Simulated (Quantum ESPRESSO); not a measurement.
## AlAs under biaxial strain, [111] free

How do the gap, the valleys and the masses of AlAs change in a film strained to its substrate, grown along [111]? The cell was relaxed beforehand at this level; its volume lies 3.6 % over that of the starting entry.

Program: Quantum ESPRESSO 7.5. Level of theory: DFT PBE, spin-orbit coupling, plane waves, PseudoDojo fully relativistic norm-conserving pseudopotentials, table fr-pbe-0.4-standard. Results are calculated unless marked as measured.

This is a report of a sequence of runs, with most program output left out.

## 1. The structure

The structure is cubic, space group F-43m (No. 216). Conventional cell: a = 5.728 Å, b = 5.728 Å, c = 5.728 Å, α = 90.00°, β = 90.00°, γ = 90.00°. Nearest to Al lie 4 As at 2.48 Å. As has 4 Al at 2.48 Å nearest. Farther neighbours are not listed.

## 2. Ground state

The ground state of the cell from which the strained cells are made.

scf.in

```
&CONTROL
  calculation = 'scf'
  prefix      = 'x'
  outdir      = './tmp'
  pseudo_dir  = './pseudo'
  tprnfor     = .true.
  tstress     = .true.
/
&SYSTEM
  ibrav       = 0
  nat         = 2
  ntyp        = 2
  ecutwfc     = 84.0
  occupations = 'fixed'
  nbnd        = 22
  noncolin    = .true.
  lspinorb    = .true.
/
&ELECTRONS
  conv_thr         = 1.0d-12
  mixing_beta      = 0.7
  electron_maxstep = 100
/
ATOMIC_SPECIES
 Al     26.9815  Al.upf
 As     74.9216  As.upf
CELL_PARAMETERS angstrom
     0.000000000    2.864175691    2.864175691
     2.864175691    0.000000000    2.864175691
     2.864175691    2.864175691    0.000000000
ATOMIC_POSITIONS crystal
 Al     0.000000000   0.000000000   0.000000000
 As     0.750000000   0.750000000   0.750000000
K_POINTS automatic
 6 6 6 0 0 0
```

Started as:

```sh
> OMP_NUM_THREADS=1 mpirun -n 4 pw.x -nk 4 -in scf.in > scf.out
```

Elapsed: 35 s, on 4 MPI ranks of Intel Xeon at 2.80GHz (Skylake/Cascade Lake), shared host; peak memory 0.16 GiB.

This step gave:

```
free energy                  : -2949.5672 eV
energy per atom              : -1474.7836 eV
volume per atom              : 23.50 Å³
pressure                     : 0.02700 GPa
gap on the ground-state mesh : 1.398 eV
```

At this level the gap is 1.40 eV on the k-mesh of the self-consistent run, which can miss the band edges.

## 3. Cell, strain +0 %

The unstrained member of the series.

relax.in

```
&CONTROL
  calculation   = 'relax'
  prefix        = 'x'
  outdir        = './tmp'
  pseudo_dir    = './pseudo'
  tprnfor       = .true.
  tstress       = .true.
  forc_conv_thr = 1.5d-04
  etot_conv_thr = 1.0d-06
  nstep         = 40
/
&SYSTEM
  ibrav       = 0
  nat         = 2
  ntyp        = 2
  ecutwfc     = 84.0
  occupations = 'smearing'
  smearing    = 'gaussian'
  degauss     = 0.001
  noncolin    = .true.
  lspinorb    = .true.
/
&ELECTRONS
  conv_thr         = 1.0d-10
  mixing_beta      = 0.7
  electron_maxstep = 100
/
&IONS
/
ATOMIC_SPECIES
 Al     26.9815  Al.upf
 As     74.9216  As.upf
CELL_PARAMETERS angstrom
     0.000330971    2.864506662    2.864506662
     2.864506662    0.000330971    2.864506662
     2.864506662    2.864506662    0.000330971
ATOMIC_POSITIONS crystal
 Al     0.000000000   0.000000000   0.000000000
 As     0.750000000   0.750000000   0.750000000
K_POINTS automatic
 6 6 6 0 0 0
```

Started as:

```sh
> OMP_NUM_THREADS=1 mpirun -n 4 pw.x -nk 4 -in relax.in > relax.out
```

Elapsed: 56 s, on 4 MPI ranks; peak memory 0.17 GiB; 3.7 min of CPU time.

Hardly anything moved in the relaxation; the energy changed by under 0.2 meV an atom.

The pressure is 0.01 GPa.

## 4. Band edges, strain +0 %

Central differences along 13 directions give the curvature at each extremum. Two step lengths are used, which the caption names.

bands.in

```
&CONTROL
  verbosity = 'high'
  calculation   = 'bands'
  prefix        = 'x'
  outdir        = './tmp'
  pseudo_dir    = './pseudo'
/
&SYSTEM
  nbnd = 34
  ibrav       = 0
  nat         = 2
  ntyp        = 2
  ecutwfc     = 84.0
  occupations = 'smearing'
  smearing    = 'gaussian'
  degauss     = 0.001
  noncolin    = .true.
  lspinorb    = .true.
/
&ELECTRONS
  diago_full_acc = .true.
  diago_thr_init = 1.0d-9
  conv_thr         = 1.0d-10
  mixing_beta      = 0.7
  electron_maxstep = 100
/
ATOMIC_SPECIES
 Al     26.9815  Al.upf
 As     74.9216  As.upf
CELL_PARAMETERS angstrom
     0.000330971    2.864506662    2.864506662
     2.864506662    0.000330971    2.864506662
     2.864506662    2.864506662    0.000330971
ATOMIC_POSITIONS crystal
 Al     0.000000000   0.000000000   0.000000000
 As     0.750000000   0.750000000   0.750000000
K_POINTS crystal
 212
   0.000000000 -0.500000000 -0.500000000 1
   0.000002107 -0.481763984 -0.481763984 1
   0.018236016 -0.499997893 -0.481763984 1
   0.018236016 -0.481763984 -0.499997893 1
   0.012896300 -0.487103700 -0.474210379 1
  -0.012893321 -0.487106680 -0.500000000 1
   0.012896300 -0.474210379 -0.487103700 1
  -0.012893321 -0.500000000 -0.487106680 1
      [... 204 more points cut here ...]
```

Started as:

```sh
> OMP_NUM_THREADS=1 mpirun -n 4 pw.x -nk 4 -in bands.in > bands.out
```

Run time: 4.7 min. Hardware: 4 MPI ranks; peak memory 0.09 GiB.

Principal masses from central differences at 0.008 and 0.03 1/Å; none where several bands meet, where no mass tensor could be fitted or where the gap at the point is too small for a parabola; 0.04 and 0.08 1/Å away from Γ, extrapolated to zero step, since the plane-wave count jumps with k. Band extrema:

```
      band        point  k1   k2   k3  valleys in the zone  degeneracy  E - E_VBM (eV)  direct gap there (eV)  m1 (m_e)  m2 (m_e)  m3 (m_e)  DOS mass of one valley (m_e)  conductivity mass (m_e)  non-parabolicity (1/eV)
conduction  (0,0.5,0.5)   0  0.5  0.5                    3           2           1.398                  3.528     0.243     0.243     0.896                         0.375                    0.321                        -
conduction            Γ   0    0    0                    1           2           1.671                  1.671     0.102     0.102     0.102                         0.102                    0.102                     0.69
conduction    (0,0,0.5)   0    0  0.5                    4           2           1.913                  2.725     0.141     0.141      1.65                         0.321                    0.203                        -
   valence            Γ   0    0    0                    1           4               0                  1.671         -         -         -                             -                        -                        -
```

The gap is 1.398 eV.

## 5. Cell, strain -0.5 %

The strain in the plane is imposed. The free axis is adjusted in a few runs until its stress vanishes, with the ions relaxed where symmetry leaves them free; the last run is shown.

The cell differs from the one that the last finished run ended in (α 60.0 → 59.7°, β 60.0 → 59.7°, γ 60.0 → 59.7°).

relax.in, as its differences from that of step 3:

```diff
@@ -33,5 +33,5 @@
 CELL_PARAMETERS angstrom
-     0.000330971    2.864506662    2.864506662
-     2.864506662    0.000330971    2.864506662
-     2.864506662    2.864506662    0.000330971
+     0.014613661    2.864468473    2.864468473
+     2.864468473    0.014613661    2.864468473
+     2.864468473    2.864468473    0.014613661
 ATOMIC_POSITIONS crystal
```

Started as:

```sh
> OMP_NUM_THREADS=1 mpirun -n 4 pw.x -nk 4 -in relax.in > relax.out
```

Wall time 2.4 min (4 MPI ranks); peak memory 0.17 GiB.

No atom moved by 0.005 Å in the relaxation.

With a free strain of +0.27 %, built into this cell, the stress on the free axis is gone.

## 6. Band edges, strain -0.5 %

bands.in

```
&CONTROL
  verbosity = 'high'
  calculation   = 'bands'
  prefix        = 'x'
  outdir        = './tmp'
  pseudo_dir    = './pseudo'
/
&SYSTEM
  nbnd = 34
  ibrav       = 0
  nat         = 2
  ntyp        = 2
  ecutwfc     = 84.0
  occupations = 'smearing'
  smearing    = 'gaussian'
  degauss     = 0.001
  noncolin    = .true.
  lspinorb    = .true.
/
&ELECTRONS
  diago_full_acc = .true.
  diago_thr_init = 1.0d-9
  conv_thr         = 1.0d-10
  mixing_beta      = 0.7
  electron_maxstep = 100
/
ATOMIC_SPECIES
 Al     26.9815  Al.upf
 As     74.9216  As.upf
CELL_PARAMETERS angstrom
     0.014613661    2.864468473    2.864468473
     2.864468473    0.014613661    2.864468473
     2.864468473    2.864468473    0.014613661
ATOMIC_POSITIONS crystal
 Al    -0.000363640  -0.000363640  -0.000363640
 As     0.750363640   0.750363640   0.750363640
K_POINTS crystal
 212
   0.000000000  0.500000000  0.500000000 1
   0.000093034  0.518235773  0.518235773 1
   0.018235773  0.500093033  0.518235773 1
   0.018235773  0.518235773  0.500093033 1
   0.012960423  0.512960423  0.525789277 1
  -0.012828854  0.512828854  0.500000000 1
   0.012960423  0.525789277  0.512960423 1
  -0.012828854  0.500000000  0.512828854 1
      [... 204 more points cut here ...]
```

Started as:

```sh
> OMP_NUM_THREADS=1 mpirun -n 4 pw.x -nk 4 -in bands.in > bands.out
```

It took 4.5 min on 4 MPI ranks; peak memory 0.12 GiB; 18 min of CPU time.

Principal masses from central differences at 0.008 and 0.03 1/Å; none where several bands meet, where no mass tensor could be fitted or where the gap at the point is too small for a parabola; 0.04 and 0.08 1/Å away from Γ, extrapolated to zero step, since the plane-wave count jumps with k; none for the valence maximum, since another band lies close below it and the curvature changes within a few kT or between the two step lengths. Band extrema:

```
      band        point  k1   k2   k3  valleys in the zone  degeneracy  E - E_VBM (eV)  direct gap there (eV)  m1 (m_e)  m2 (m_e)  m3 (m_e)  DOS mass of one valley (m_e)  conductivity mass (m_e)  non-parabolicity (1/eV)
conduction  (0,0.5,0.5)   0  0.5  0.5                    3           2           1.363                  3.524     0.226      0.26     0.884                         0.373                    0.319                        -
conduction            Γ   0    0    0                    1           2           1.706                  1.706     0.101     0.106     0.106                         0.104                    0.104                     0.68
conduction    (0,0,0.5)   0    0  0.5                    3           2           1.898                  2.747      0.14     0.143      1.65                         0.321                    0.204                        -
   valence            Γ   0    0    0                    1           2               0                  1.706         -         -         -                             -                        -                        -
```

The gap is 1.363 eV, -35 meV against the first member of the series.

## 7. Cell, strain +0.5 %

The cell differs from the one that the last finished run ended in (α 59.7 → 60.3°, β 59.7 → 60.3°, γ 59.7 → 60.3°).

relax.in, as its differences from that of step 5:

```diff
@@ -33,5 +33,5 @@
 CELL_PARAMETERS angstrom
-     0.014613661    2.864468473    2.864468473
-     2.864468473    0.014613661    2.864468473
-     2.864468473    2.864468473    0.014613661
+    -0.013811692    2.864684878    2.864684878
+     2.864684878   -0.013811692    2.864684878
+     2.864684878    2.864684878   -0.013811692
 ATOMIC_POSITIONS crystal
```

Started as:

```sh
> OMP_NUM_THREADS=1 mpirun -n 4 pw.x -nk 4 -in relax.in > relax.out
```

It took 2.1 min on 4 MPI ranks; peak memory 0.17 GiB; 8.1 min of CPU time.

Hardly anything moved in the relaxation; the energy changed by under 0.2 meV an atom.

With a free strain of -0.22 %, built into this cell, the stress on the free axis is gone.

## 8. Band edges, strain +0.5 %

bands.in

```
&CONTROL
  verbosity = 'high'
  calculation   = 'bands'
  prefix        = 'x'
  outdir        = './tmp'
  pseudo_dir    = './pseudo'
/
&SYSTEM
  nbnd = 34
  ibrav       = 0
  nat         = 2
  ntyp        = 2
  ecutwfc     = 84.0
  occupations = 'smearing'
  smearing    = 'gaussian'
  degauss     = 0.001
  noncolin    = .true.
  lspinorb    = .true.
/
&ELECTRONS
  diago_full_acc = .true.
  diago_thr_init = 1.0d-9
  conv_thr         = 1.0d-10
  mixing_beta      = 0.7
  electron_maxstep = 100
/
ATOMIC_SPECIES
 Al     26.9815  Al.upf
 As     74.9216  As.upf
CELL_PARAMETERS angstrom
    -0.013811692    2.864684878    2.864684878
     2.864684878   -0.013811692    2.864684878
     2.864684878    2.864684878   -0.013811692
ATOMIC_POSITIONS crystal
 Al     0.000335568   0.000335568   0.000335568
 As     0.749664432   0.749664432   0.749664432
K_POINTS crystal
 212
   0.000000000  0.500000000  0.500000000 1
  -0.000087928  0.518237150  0.518237150 1
   0.018237150  0.499912072  0.518237150 1
   0.018237150  0.518237150  0.499912072 1
   0.012833438  0.512833438  0.525791225 1
  -0.012957787  0.512957787  0.500000000 1
   0.012833438  0.525791225  0.512833438 1
  -0.012957787  0.500000000  0.512957787 1
      [... 204 more points cut here ...]
```

Started as:

```sh
> OMP_NUM_THREADS=1 mpirun -n 4 pw.x -nk 4 -in bands.in > bands.out
```

Run time: 4.5 min. Hardware: 4 MPI ranks; peak memory 0.13 GiB; 18 min of CPU time.

Principal masses from central differences at 0.008 and 0.03 1/Å; none where several bands meet, where no mass tensor could be fitted or where the gap at the point is too small for a parabola; 0.04 and 0.08 1/Å away from Γ, extrapolated to zero step, since the plane-wave count jumps with k; none for the valence maximum, since another band lies close below it and the curvature changes within a few kT or between the two step lengths. Band extrema:

```
      band        point  k1   k2   k3  valleys in the zone  degeneracy  E - E_VBM (eV)  direct gap there (eV)  m1 (m_e)  m2 (m_e)  m3 (m_e)  DOS mass of one valley (m_e)  conductivity mass (m_e)  non-parabolicity (1/eV)
conduction  (0,0.5,0.5)   0  0.5  0.5                    3           2           1.389                  3.517     0.229     0.262     0.905                         0.378                    0.323                        -
conduction            Γ   0    0    0                    1           2           1.591                  1.591     0.098     0.098     0.102                        0.0994                   0.0994                     0.71
conduction    (0,0,0.5)   0    0  0.5                    3           2           1.885                    2.7     0.139     0.142      1.66                          0.32                    0.203                        -
   valence            Γ   0    0    0                    1           2               0                  1.591         -         -         -                             -                        -                        -
```

The gap is 1.389 eV, -9 meV against the first member of the series.

## 9. Cell, strain -1 %

The cell differs from the one that the last finished run ended in (α 60.3 → 59.3°, β 60.3 → 59.3°, γ 60.3 → 59.3°).

relax.in, as its differences from that of step 7:

```diff
@@ -33,5 +33,5 @@
 CELL_PARAMETERS angstrom
-    -0.013811692    2.864684878    2.864684878
-     2.864684878   -0.013811692    2.864684878
-     2.864684878    2.864684878   -0.013811692
+     0.028756324    2.864290258    2.864290258
+     2.864290258    0.028756324    2.864290258
+     2.864290258    2.864290258    0.028756324
 ATOMIC_POSITIONS crystal
```

Started as:

```sh
> OMP_NUM_THREADS=1 mpirun -n 4 pw.x -nk 4 -in relax.in > relax.out
```

It took 2.1 min on 4 MPI ranks; peak memory 0.17 GiB; 8.4 min of CPU time.

Relaxation path:

```
step  energy less that of the first step (eV)  largest force (eV/Å)
   1                                   0.0000                0.1260
   2                                  -0.0005                0.0814
   3                                  -0.0009                0.0312
   4                                  -0.0009                0.0003
   5                                  -0.0009                0.0003
```

The relaxed structure:

```cif
data_structure
_symmetry_space_group_name_H-M 'P 1'
_symmetry_Int_Tables_number 1
_cell_length_a 4.0508
_cell_length_b 4.0508
_cell_length_c 4.0508
_cell_angle_alpha 59.335
_cell_angle_beta 59.335
_cell_angle_gamma 59.335
_cell_volume 46.29
loop_
_atom_site_label
_atom_site_type_symbol
_atom_site_fract_x
_atom_site_fract_y
_atom_site_fract_z
_atom_site_occupancy
Al1 Al 0.99928 0.99928 0.99928 1
As2 As 0.75072 0.75072 0.75072 1
```

With a free strain of +0.51 %, built into this cell, the stress on the free axis is gone.

## 10. Band edges, strain -1 %

bands.in

```
&CONTROL
  verbosity = 'high'
  calculation   = 'bands'
  prefix        = 'x'
  outdir        = './tmp'
  pseudo_dir    = './pseudo'
/
&SYSTEM
  nbnd = 34
  ibrav       = 0
  nat         = 2
  ntyp        = 2
  ecutwfc     = 84.0
  occupations = 'smearing'
  smearing    = 'gaussian'
  degauss     = 0.001
  noncolin    = .true.
  lspinorb    = .true.
/
&ELECTRONS
  diago_full_acc = .true.
  diago_thr_init = 1.0d-9
  conv_thr         = 1.0d-10
  mixing_beta      = 0.7
  electron_maxstep = 100
/
ATOMIC_SPECIES
 Al     26.9815  Al.upf
 As     74.9216  As.upf
CELL_PARAMETERS angstrom
     0.028756324    2.864290258    2.864290258
     2.864290258    0.028756324    2.864290258
     2.864290258    2.864290258    0.028756324
ATOMIC_POSITIONS crystal
 Al    -0.000723561  -0.000723561  -0.000723561
 As     0.750723561   0.750723561   0.750723561
K_POINTS crystal
 212
   0.000000000  0.500000000  0.500000000 1
   0.000183069  0.518234638  0.518234638 1
   0.018234638  0.500183068  0.518234638 1
   0.018234638  0.518234638  0.500183068 1
   0.013023285  0.513023285  0.525787673 1
  -0.012764387  0.512764387  0.500000000 1
   0.013023285  0.525787673  0.513023285 1
  -0.012764387  0.500000000  0.512764387 1
      [... 204 more points cut here ...]
```

Started as:

```sh
> OMP_NUM_THREADS=1 mpirun -n 4 pw.x -nk 4 -in bands.in > bands.out
```

The job ended after 3.3 min (4 MPI ranks; peak memory 0.14 GiB).

Principal masses from central differences at 0.008 and 0.03 1/Å; none where several bands meet, where no mass tensor could be fitted or where the gap at the point is too small for a parabola; 0.04 and 0.08 1/Å away from Γ, extrapolated to zero step, since the plane-wave count jumps with k; none for the valence maximum, since another band lies close below it and the curvature changes within a few kT or between the two step lengths. Band extrema:

```
      band        point  k1   k2   k3  valleys in the zone  degeneracy  E - E_VBM (eV)  direct gap there (eV)  m1 (m_e)  m2 (m_e)  m3 (m_e)  DOS mass of one valley (m_e)  conductivity mass (m_e)  non-parabolicity (1/eV)
conduction  (0,0.5,0.5)   0  0.5  0.5                    3           2           1.323                  3.506     0.213     0.278     0.872                         0.372                    0.318                        -
conduction            Γ   0    0    0                    1           2           1.735                  1.735    0.0992     0.111     0.111                         0.107                    0.107                     0.67
conduction    (0,0,0.5)   0    0  0.5                    3           2           1.881                  2.764     0.139     0.145      1.65                         0.322                    0.204                        -
   valence            Γ   0    0    0                    1           2               0                  1.735         -         -         -                             -                        -                        -
```

The gap is 1.323 eV, -75 meV against the first member of the series.

## 11. Cell, strain +1 %

The cell differs from the one that the last finished run ended in (α 59.3 → 60.6°, β 59.3 → 60.6°, γ 59.3 → 60.6°; other edges change by under 0.2 %).

relax.in, as its differences from that of step 9:

```diff
@@ -33,5 +33,5 @@
 CELL_PARAMETERS angstrom
-     0.028756324    2.864290258    2.864290258
-     2.864290258    0.028756324    2.864290258
-     2.864290258    2.864290258    0.028756324
+    -0.027839788    2.864977660    2.864977660
+     2.864977660   -0.027839788    2.864977660
+     2.864977660    2.864977660   -0.027839788
 ATOMIC_POSITIONS crystal
```

Started as:

```sh
> OMP_NUM_THREADS=1 mpirun -n 4 pw.x -nk 4 -in relax.in > relax.out
```

Elapsed: 1.9 min, on 4 MPI ranks; peak memory 0.17 GiB; 7.4 min of CPU time.

With a free strain of -0.46 %, built into this cell, the stress on the free axis is gone.

(Part 1 of 2 ends here.)

[Launcher and loader lines and one remark on files are left out of these logs.]

[Logs are printed without paths, hosts, clocks, repeated set-up lines and the standing remarks that a program may print on its own settings, such as how far it seeks lower states.]

[Hosts, paths, dates, database ids (printed as entryN), source tags and the programs' standing remarks are cut or masked in the printed files.]
